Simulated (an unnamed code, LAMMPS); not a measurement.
# Structural relaxation of glassy 83GeO2-8Al2O3-8SrO (mol %) (111 atoms)

Aim: bring glassy 83GeO2-8Al2O3-8SrO (mol %) (111 atoms) to a nearby minimum of the energy and see what moves.

Program: the unnamed code. Level of theory: Kohn-Sham DFT, LDA, PAW (set soft_1), plane waves. Results are calculated unless marked as measured.

## 1. Starting point

The cell holds 111 atoms: 30 Ge, 6 Al, 3 Sr and 72 O. Cell: a = 11.785 Å, b = 11.785 Å, c = 11.785 Å, α = 90.0°, β = 90.0°, γ = 90.0°. 111 atoms (30 Ge, 6 Al, 3 Sr, 72 O) placed at random at 3.7 g/cm³, melted at 4000 K for 10 ps at fixed volume with the Morse and Coulomb pair potential with partial charges (Pedone, Malavasi, Menziani, Cormack and Segre, J. Phys. Chem. B 110, 11780 (2006)). Quenched from 4000 K to 300 K at 10 K/ps and fixed volume, held 10 ps at zero pressure.

Before any run, some limits are plain. The quench rate of 10 K/ps is many orders above laboratory rates, so the cell is likely richer in defects and strain than a real sample. The network of bonds at the start is that of the classical potential that made the cell. The Brillouin zone is sampled at Γ only, in a cell whose shortest periodic width is 12 Å.

## 2. How the cell was made

A classical potential makes the cell.

This step: classical MD, Morse and Coulomb pair potential with partial charges (Pedone, Malavasi, Menziani, Cormack and Segre, J. Phys. Chem. B 110, 11780 (2006)) (LAMMPS 22 Jul 2025 - Update 4).

in.lmp reads:

```
# melt-quench of Ge30Al6Sr3O72
units metal
atom_style charge
boundary p p p
region box block 0 11.8965 0 11.8965 0 11.8965
create_box 4 box
mass 1 72.6300   # Ge
mass 2 26.9815   # Al
mass 3 87.6200   # Sr
mass 4 15.9990   # O
create_atoms 1 random 30 716685 NULL overlap 1.5 maxtry 2000
create_atoms 2 random 6 716692 NULL overlap 1.5 maxtry 2000
create_atoms 3 random 3 716699 NULL overlap 1.5 maxtry 2000
create_atoms 4 random 72 716706 NULL overlap 1.5 maxtry 2000
pair_style hybrid/overlay pedone 5.5 coul/long 8.0
pair_coeff * * coul/long
pair_coeff 1 4 pedone 0.158118 2.294230 2.261313 5   # Ge-O
pair_coeff 2 4 pedone 0.361581 1.900442 2.164818 0.9   # Al-O
pair_coeff 3 4 pedone 0.019623 1.886000 3.328330 3   # Sr-O
pair_coeff 4 4 pedone 0.042395 1.379316 3.618701 22   # O-O
set type 1 charge 2.4
set type 2 charge 1.8
set type 3 charge 1.2
set type 4 charge -1.2
kspace_style pppm 1.0e-4
neigh_modify delay 0 every 1 check yes
thermo_style custom step time temp pe press density
thermo_modify norm yes
timestep 0.002
thermo 100
min_style cg
minimize 1e-4 1e-4 200 2000
reset_timestep 0
velocity all create 4000 716686 mom yes dist gaussian
# [... 11 lines left out ...]
fix md all nvt temp 4000 300 0.2
run 185000 post no
unfix md
thermo 1666
fix md all npt temp 300 300 0.2 iso 0 0 2
run 5000 post no
unfix md
write_dump all custom glass.dump id type xs ys zs modify sort id
```

Started as:

```console
$ lmp -in in.lmp -log none -nocite
```

The program printed:

```text
LAMMPS (22 Jul 2025 - Update 4)
Created orthogonal box = (0 0 0) to (11.8965 11.8965 11.8965)
Created 30 atoms
Created 6 atoms
Created 3 atoms
Created 72 atoms
PPPM initialization ...
  G vector (1/distance) = 0.37428621
  grid = 12 12 12
  estimated relative force accuracy = 8.8609759e-05
   Step          Time           Temp          PotEng         Press         Density
         0   0              0             -1.9914326      489436.83      3.7039755
        94   0.188          0             -15.414392     -14199.926      3.7039755
Loop on 1 MPI rank(s) for 94 steps with 111 atoms
Minimization stats:
  Stopping criterion = energy tolerance
  Energy initial, next-to-last, final =
     -1.99143261751815  -15.4129204935027  -15.4143915483398
  Force two-norm initial, final = 301.82668 2.7947302
  Iterations, force evaluations = 94 119
   Step          Time           Temp          PotEng         Press         Density
         0   0              4000          -15.414392      21881.093      3.7039755
       500   1              2075.0382     -15.234344      14908.979      3.7039755
      1000   2              1781.9085     -15.213691      8875.0647      3.7039755
Loop on 1 MPI rank(s) for 1000 steps with 111 atoms
   Step          Time           Temp          PotEng         Press         Density
      1000   2              1781.9085     -15.213691      8875.0647      3.7039755
      1666   3.332          3964.4555     -14.808973      24324.666      3.7039755
      2499   4.998          4573.6148     -14.834385      27799.324      3.7039755
      3332   6.664          3718.922      -14.806876      23826.228      3.7039755
      4165   8.33           3918.8309     -14.880284      11326.054      3.7039755
      4998   9.996          4452.8383     -14.902083      59259.408      3.7039755
      5831   11.662         3583.3762     -14.875054      5178.3557      3.7039755
[... 1 line left out ...]
Loop on 1 MPI rank(s) for 5000 steps with 111 atoms
   Step          Time           Temp          PotEng         Press         Density
[... 12 lines left out ...]
Loop on 1 MPI rank(s) for 185000 steps with 111 atoms
   Step          Time           Temp          PotEng         Press         Density
[... 1 line left out ...]
    191590   383.18         293.74869     -15.566699      2519.4989      3.7999486
    193256   386.512        317.92423     -15.569803      8106.456       3.7868298
    194922   389.844        312.39368     -15.563531     -5935.8917      3.7553703
    196000   392            320.82218     -15.561704      12417.668      3.809883
Loop on 1 MPI rank(s) for 5000 steps with 111 atoms
```

## 3. Single point at the start

The forces at the start show how far the geometry lies from a minimum of this functional.

input.yaml reads:

```yaml
crystal:
  lattice:
    - [11.78523, 0.0, 0.0]
    - [0.0, 11.78523, 0.0]
    - [0.0, 0.0, 11.78523]
  atoms:
    - { symbol: Ge, position: [0.8751, 0.31404, 0.36612] }
    - { symbol: Ge, position: [0.89261, 0.04863, 0.3204] }
    - { symbol: Ge, position: [0.14633, 0.25322, 0.0162] }
    - { symbol: Ge, position: [0.0514, 0.80829, 0.28004] }
    - { symbol: Ge, position: [0.20282, 0.51451, 0.1213] }
    - { symbol: Ge, position: [0.25442, 0.8154, 0.46531] }
    - { symbol: Ge, position: [0.78625, 0.08997, 0.77768] }
    - { symbol: Ge, position: [0.8629, 0.55492, 0.77423] }
    - { symbol: Ge, position: [0.48396, 0.20832, 0.05552] }
    - { symbol: Ge, position: [0.04828, 0.84358, 0.99997] }
    - { symbol: Ge, position: [0.26371, 0.11398, 0.2165] }
    - { symbol: Ge, position: [0.627, 0.3209, 0.27508] }
    - { symbol: Ge, position: [0.15226, 0.05044, 0.59645] }
    - { symbol: Ge, position: [0.86921, 0.61404, 0.20756] }
    - { symbol: Ge, position: [0.92341, 0.40973, 0.0202] }
    - { symbol: Ge, position: [0.92663, 0.89055, 0.61299] }
    - { symbol: Ge, position: [0.73688, 0.7127, 0.5908] }
    - { symbol: Ge, position: [0.10322, 0.65208, 0.63031] }
    - { symbol: Ge, position: [0.67149, 0.49934, 0.97552] }
    - { symbol: Ge, position: [0.83298, 0.0306, 0.03557] }
    - { symbol: Ge, position: [0.25228, 0.26868, 0.45968] }
    - { symbol: Ge, position: [0.09421, 0.49062, 0.3854] }
    - { symbol: Ge, position: [0.457, 0.63765, 0.10079] }
    - { symbol: Ge, position: [0.75392, 0.33191, 0.62403] }
    - { symbol: Ge, position: [0.49355, 0.79962, 0.74635] }
    - { symbol: Ge, position: [0.50713, 0.80299, 0.32373] }
    - { symbol: Ge, position: [0.25295, 0.93024, 0.82981] }
    - { symbol: Ge, position: [0.62721, 0.06194, 0.40038] }
    - { symbol: Ge, position: [0.32789, 0.65388, 0.84585] }
    - { symbol: Ge, position: [0.43208, 0.40949, 0.84972] }
    - { symbol: Al, position: [0.66325, 0.56027, 0.37919] }
    - { symbol: Al, position: [0.52216, 0.04615, 0.67028] }
    - { symbol: Al, position: [0.47482, 0.28608, 0.62505] }
    - { symbol: Al, position: [0.60454, 0.98969, 0.91594] }
    - { symbol: Al, position: [0.08202, 0.60838, 0.87165] }
    - { symbol: Al, position: [0.34443, 0.1671, 0.82926] }
    - { symbol: Sr, position: [0.77767, 0.77702, 0.90219] }
    - { symbol: Sr, position: [0.43633, 0.53755, 0.52138] }
    - { symbol: Sr, position: [0.3697, 0.92269, 0.06474] }
    - { symbol: O, position: [0.56556, 0.4409, 0.89966] }
    - { symbol: O, position: [0.78817, 0.21065, 0.70025] }
    - { symbol: O, position: [0.53783, 0.08426, 0.00429] }
    - { symbol: O, position: [0.14004, 0.53058, 0.25166] }
    - { symbol: O, position: [0.45358, 0.927, 0.68329] }
    - { symbol: O, position: [0.19451, 0.63798, 0.78292] }
    - { symbol: O, position: [0.97404, 0.41878, 0.36757] }
    - { symbol: O, position: [0.58728, 0.06797, 0.53986] }
    - { symbol: O, position: [0.95286, 0.48736, 0.89648] }
    - { symbol: O, position: [0.4374, 0.15829, 0.71255] }
    - { symbol: O, position: [0.93326, 0.50292, 0.13065] }
    - { symbol: O, position: [0.02663, 0.78848, 0.63612] }
    - { symbol: O, position: [0.27313, 0.97222, 0.23944] }
    - { symbol: O, position: [0.18479, 0.00869, 0.72569] }
    - { symbol: O, position: [0.56115, 0.93923, 0.34265] }
    - { symbol: O, position: [0.43654, 0.27766, 0.93129] }
    - { symbol: O, position: [0.83483, 0.7137, 0.10288] }
    - { symbol: O, position: [0.25008, 0.19898, 0.33524] }
    - { symbol: O, position: [0.82595, 0.82028, 0.54715] }
    - { symbol: O, position: [0.39345, 0.78795, 0.41571] }
    - { symbol: O, position: [0.76936, 0.3185, 0.26288] }
    - { symbol: O, position: [0.58188, 0.57941, 0.06476] }
    - { symbol: O, position: [0.37712, 0.15927, 0.13662] }
    - { symbol: O, position: [0.33677, 0.50662, 0.88671] }
    - { symbol: O, position: [0.60426, 0.19199, 0.34183] }
    - { symbol: O, position: [0.84605, 0.96283, 0.72469] }
    - { symbol: O, position: [0.75932, 0.56596, 0.27922] }
    - { symbol: O, position: [0.01295, 0.00502, 0.57756] }
    - { symbol: O, position: [0.81343, 0.4349, 0.70242] }
    - { symbol: O, position: [0.4553, 0.65472, 0.75611] }
    - { symbol: O, position: [0.71818, 0.95395, 0.98957] }
    - { symbol: O, position: [0.8455, 0.06738, 0.17591] }
    - { symbol: O, position: [0.00935, 0.58137, 0.7191] }
    - { symbol: O, position: [0.71779, 0.59094, 0.51385] }
    - { symbol: O, position: [0.55832, 0.85288, 0.87169] }
    - { symbol: O, position: [0.18651, 0.18913, 0.55935] }
    - { symbol: O, position: [0.60782, 0.76626, 0.64699] }
    - { symbol: O, position: [0.34588, 0.03296, 0.87749] }
    - { symbol: O, position: [0.93714, 0.18401, 0.35492] }
    [... 27 atom lines left out ...]
    - { symbol: O, position: [0.15518, 0.14874, 0.12003] }
    - { symbol: O, position: [0.14332, 0.57529, 0.00301] }
    - { symbol: O, position: [0.97558, 0.93363, 0.31776] }
    - { symbol: O, position: [0.74652, 0.57566, 0.87453] }
    - { symbol: O, position: [0.20202, 0.39611, 0.42796] }
    - { symbol: O, position: [0.56289, 0.30286, 0.14114] }
kpoints:
  mp_grid: { grid: [1, 1, 1] }
hamiltonian:
  xc: lda
  pseudopotentials: { kind: paw, paw: { folder: soft_1 }, xc_functional: pbe }
scf:
  occupations: { method: fixed }
output:
  forces: true
```

Started as:

```console
$ dft run input.yaml --threads 4 --pin off --max-ram 15872MiB --backend cpu --events-out ev --progress --plain --runs-dir out
```

The program printed:

```text
Engine: dft, x86_64-unknown-linux-gnu
Pseudopotentials: kind: paw
Pseudopotential: Ge, paw, valence charge 14, recommended cutoff 420 eV (normal), soft_1/Ge.paw
Pseudopotential: Al, paw, valence charge 3, recommended cutoff 420 eV (normal), soft_1/Al.paw
Pseudopotential: Sr, paw, valence charge 10, recommended cutoff 420 eV (normal), soft_1/Sr.paw
Pseudopotential: O, paw, valence charge 6, recommended cutoff 420 eV (normal), soft_1/O.paw
[... 3 lines on functional and potentials left out ...]
Crystal: 111 atoms, lattice volume = 1636.870 Å³
Basis set: ecut = 420 eV, 31919 PW (Γ)
Bands: 561, of which v1, the nominal top of the filled ones, is band 450 counted from 1 (449 counted from 0)
Symmetry: 1 space group operations
Space group: P1 (ITA 1), of the structure as read, at distance tolerance 1.2e-4 Å
k-points: 1
[... 13 lines on functional and potentials left out ...]
Initial density: superposition of atomic densities (chi_scale 0.1, normalization cell, long waves kept (reshape's long-wave potential 0.55 eV rms))
Initial wavefunctions: pseudopotential atomic-orbital guess
Functional: x = slater, c = lda
SCF iter   1: F=—  HF=-179910.052136 eV  |F-HF|=—  |Δ(HF+E_count)|=         —  Δρ=9.26e-2  dr2=1.14e2  ethr=3.10e-3  ⟨swp⟩=6.0  Hψ=2637  notcnv=0  defer=109
preconditioner: auto → Resta (q_TF=auto, 2.469 Å⁻¹)  ε∞=2.7  [insulator: Δε(μ)=2.807 eV  Ē_g=21.026 eV  n_scr=436 (ndim 8)  ℏωp=27.4 eV  f_vac=0.132  ε∞_Penn≈2.7]
SCF iter   2: F=—  HF=-179877.230237 eV  |F-HF|=—  |Δ(HF+E_count)|=    3.28e1  Δρ=4.10e-2  dr2=1.80e1  ethr=3.10e-3  ⟨swp⟩=4.0  Hψ=1059  notcnv=0  defer=109
SCF iter   3: F=—  HF=-179871.154275 eV  |F-HF|=—  |Δ(HF+E_count)|=    6.08e0  Δρ=1.45e-2  dr2=3.48e0  ethr=2.00e-3  ⟨swp⟩=3.0  Hψ=836  notcnv=0  defer=108
SCF iter   4: F=—  HF=-179870.134747 eV  |F-HF|=—  |Δ(HF+E_count)|=    1.02e0  Δρ=6.02e-3  dr2=5.70e-1  ethr=3.87e-4  ⟨swp⟩=3.0  Hψ=720  notcnv=0  defer=109
SCF iter   5: F=—  HF=-179870.086878 eV  |F-HF|=—  |Δ(HF+E_count)|=   4.79e-2  Δρ=3.17e-3  dr2=1.64e-1  ethr=6.34e-5  ⟨swp⟩=3.0  Hψ=825  notcnv=0  defer=109
SCF iter   6: F=—  HF=-179870.084027 eV  |F-HF|=—  |Δ(HF+E_count)|=   2.85e-3  Δρ=1.41e-3  dr2=2.96e-2  ethr=1.82e-5  ⟨swp⟩=3.0  Hψ=824  notcnv=0  defer=109
SCF iter   7: F=—  HF=-179870.082196 eV  |F-HF|=—  |Δ(HF+E_count)|=   1.83e-3  Δρ=3.66e-4  dr2=3.41e-3  ethr=3.29e-6  ⟨swp⟩=2.0  Hψ=906  notcnv=0  defer=109
SCF iter   8: F=—  HF=-179870.083649 eV  |F-HF|=—  |Δ(HF+E_count)|=   1.45e-3  Δρ=2.64e-4  dr2=1.14e-3  ethr=3.79e-7  ⟨swp⟩=2.0  Hψ=903  notcnv=0  defer=109
SCF iter   9: F=—  HF=-179870.083780 eV  |F-HF|=—  |Δ(HF+E_count)|=   1.31e-4  Δρ=6.52e-5  dr2=9.65e-5  ethr=1.27e-7  ⟨swp⟩=4.0  Hψ=907  notcnv=0  defer=106
SCF iter  10: F=—  HF=-179870.083853 eV  |F-HF|=—  |Δ(HF+E_count)|=   7.38e-5  Δρ=3.77e-5  dr2=2.69e-5  ethr=1.07e-8  ⟨swp⟩=3.0  Hψ=683  notcnv=0  defer=105
SCF iter  11: F=—  HF=-179870.083876 eV  |F-HF|=—  |Δ(HF+E_count)|=   2.25e-5  Δρ=3.40e-5  dr2=1.71e-5  ethr=2.99e-9  ⟨swp⟩=3.0  Hψ=907  notcnv=0  defer=105
SCF iter  12: F=—  HF=-179870.083877 eV  |F-HF|=—  |Δ(HF+E_count)|=   7.23e-7  Δρ=5.54e-6  dr2=6.76e-7  ethr=1.90e-9  ⟨swp⟩=3.0  Hψ=767  notcnv=0  defer=105
SCF iter  13: F=—  HF=-179870.083877 eV  |F-HF|=—  |Δ(HF+E_count)|=   8.87e-7  Δρ=4.45e-6  dr2=3.19e-7  ethr=7.52e-11  ⟨swp⟩=2.0  Hψ=888  notcnv=0  defer=105
SCF iter  14: F=-179870.083878 eV  HF=-179870.083878 eV  |F-HF|=2.13e-8  |Δ(HF+E_count)|=   1.58e-7  Δρ=1.31e-6  dr2=3.36e-8  ethr=1.11e-11  ⟨swp⟩=3.0  Hψ=1941  notcnv=0
SCF 1 converged in 14 iterations: F = -179870.083878 eV  dr2 = 3.36e-8
  greatest PAW one-centre occupation: 0.999 electrons in one spin orbital (limit 2), on the Ge atom at site 28 (counted from 0), in its partial waves of l = 2
SCF converged after 14 iterations
Free energy (F): -179870.083878 eV
Harris-Foulkes:  -179870.083878 eV  (|F-HF|=2.13e-8)
Internal energy: -179870.083878 eV  (E = F + TS)
E sigma→0 (E₀):  -179870.083878 eV
Fermi energy:    5.164386 eV
--- Per-component energies (eV) ---
  E_band       = -8428.237073
  E_kinetic    = 15768.525504
  E_local      = -125593.941540  (includes V_loc(G=0)·N_el)
  E_nonlocal   = 11637.611919
  E_hartree    = 55778.346136
  E_xc         = -7865.309100
  E_vxc        = -9025.116584  (∫ρ·V_xc dr)
  E_paw        = -79755.963119  (= ΣΔE_a)
  E_vpaw       = -12772.072116  (= ΣTr[D̂ρ^β])
  E_aug_tail   = 0.058556  (compensation charges beyond the density's cutoff)
  E_ewald      = -49904.857078
  E_core_change = 65.444845  (= ΣΔE_core)
  E_smearing   = -0.000000  (= −TS)
  E_closure    = 0.000000  (closes the sum)
  Σ components = -179870.083878   (vs F -179870.083878, Δ=0.00e0)
--- Forces (eV/Å), atoms counted from 1 ---
  atom   1  Ge    -0.51012199    -0.26233957    -1.04416446
  atom   2  Ge    -1.18014891     1.12978698    -2.33997185
  atom   3  Ge     1.75522179     0.22233997     1.92333841
  atom   4  Ge    -2.39795003    -0.16199860    -0.74494361
  atom   5  Ge     0.46356880    -1.55569549    -1.70038779
  atom   6  Ge     1.86441876     1.23563530     2.11520430
  atom   7  Ge    -0.27696558    -0.56681742    -0.51452506
  atom   8  Ge    -0.22761681    -2.80875535     0.38329411
  atom   9  Ge     1.08091638     1.21165261     1.10682622
  atom  10  Ge    -0.87495283     0.18577312     1.46753584
  atom  11  Ge    -1.51496663     0.01038308     0.79096210
  atom  12  Ge    -0.94650207    -1.49050316    -0.18970853
  atom  13  Ge    -0.26074038    -1.76341038    -3.68245752
  atom  14  Ge     0.28662788     2.84305469    -3.96424165
[...]
atom 110  O     -0.39423680     2.54046152     0.32787130
  atom 111  O     -0.10352584     0.24369652    -0.67333097
  max |Σ_I F_I| component: 2.30e-4 eV/Å
```

Wall time 22 s (4 threads of Intel Xeon Platinum 8488C (Sapphire Rapids), shared host); peak memory 2.2 GiB.

Read from the output:

```
free energy            : -179870.0839 eV
free energy per atom   : -1620.4512 eV/atom
SCF cycles             : 14
r.m.s. force component : 1.156 eV/Å
longest force          : 4.887 eV/Å
Fermi energy           : 5.164 eV
```

The r.m.s. force component of 1.2 eV/Å sets the starting point.

Length of the force by element:

| element | coordination | atoms | mean length of the force (eV/Å) | spread | least | most |
| --- | --- | --- | --- | --- | --- | --- |
| Al | all | 6 | 2.28 | 0.699 | 1.06 | 3.22 |
| Ge | all | 30 | 2.23 | 0.992 | 0.32 | 4.89 |
| O | all | 72 | 1.61 | 0.765 | 0.112 | 3.58 |
| Sr | all | 3 | 0.778 | 0.400 | 0.415 | 1.33 |

(Part 1 of 3 ends here.)

[Logs are printed without paths, hosts, clocks, repeated set-up lines and the standing remarks that a program may print on its own settings, such as how far it seeks lower states.]

[Hosts, paths, dates, database ids (printed as entryN), source tags and the programs' standing remarks are cut or masked in the printed files.]
